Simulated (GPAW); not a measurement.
# The Al K excitation threshold of AlAs (F-43m) under uniform strain

For each volume the threshold was computed as E(hole) − E(ground) plus the lowest empty eigenvalue of the hole cell (GPAW, PBE, 8-atom cell, total energies on 3×3×3 k points, the eigenvalue on 4×4×4, hole spin-paired). The values are raw, 14 eV above the value with the free atom's term for the hole's spin taken off; only their change is used. The threshold is the spectrum's zero, where absorption may be weak, not the visible edge.

| volume | ln(V/V₀) | threshold (eV) |
| --- | --- | --- |
| V × 0.94 | -0.06188 | ? |
| V × 0.97 | -0.03046 | 1571.402 |
| V × 1 | +0.00000 | 1571.370 |
| V × 1.03 | +0.02956 | 1571.342 |
| V × 1.06 | +0.05827 | 1571.317 |

Fit a straight line in ln(V/V₀), give its slope, and predict the threshold at V × 0.94.

The means of the given rows are x̄ = +0.01434 and Ē = 1571.358 eV. Σ(x − x̄)(E − Ē) = -0.004188 and Σ(x − x̄)² = 0.004374, so the slope is -0.96 eV, and the line passes the given rows within 0.001 eV. At x = -0.06188 it gives 1571.358 + (-0.96) × (-0.07622) = 1571.431 eV. The run gives 1571.439 eV, a miss of -0.008 eV over a total move of -0.122 eV. The slope is the clamped-ion volume deformation potential of the lowest empty level of the hole cell on this mesh (the hole may pull it below the band edge) against the Al 1s level, with the hole's relaxation included: the threshold falls by 0.010 eV for 1 % of expansion. The charged cell's image error also scales with the cell's size and isn't taken out.

Measured cost of this study's runs, whether or not they are used above (GPAW, PBE, AlAs, cutoff 430 eV), all on 4 MPI ranks of Arm Neoverse V2, shared host:

| run | atoms | k-mesh | spectrum's k-mesh | empty bands | core hole | wall time |
| --- | --- | --- | --- | --- | --- | --- |
| SCF | 2 | 8×8×8 | – | – | – | 4 s |
| core-level spectrum | 8 | 3×3×3 | 4×4×4 | 111 | FCH | 24 s |
| core-level spectrum | 8 | 3×3×3 | 4×4×4 | 104 | FCH | 25 s |
| core-level spectrum | 8 | 3×3×3 | 4×4×4 | 108 | FCH | 25 s |
| core-level spectrum | 8 | 3×3×3 | 4×4×4 | 114 | FCH | 24 s |
| core-level spectrum | 8 | 3×3×3 | 4×4×4 | 117 | FCH | 26 s |

[Hosts, paths, dates, database ids (printed as entryN), source tags and the programs' standing remarks are cut or masked in the printed files.]

[Lists of maxima count a maximum above −3 eV only where it reaches 4 % of the highest in the window and stands out from its surroundings by 2 % of it (1.5 % where it reaches 55 %); shoulders and weaker maxima are passed over, and of the rest the first, up to two pre-edge ones and the few strongest are named.]
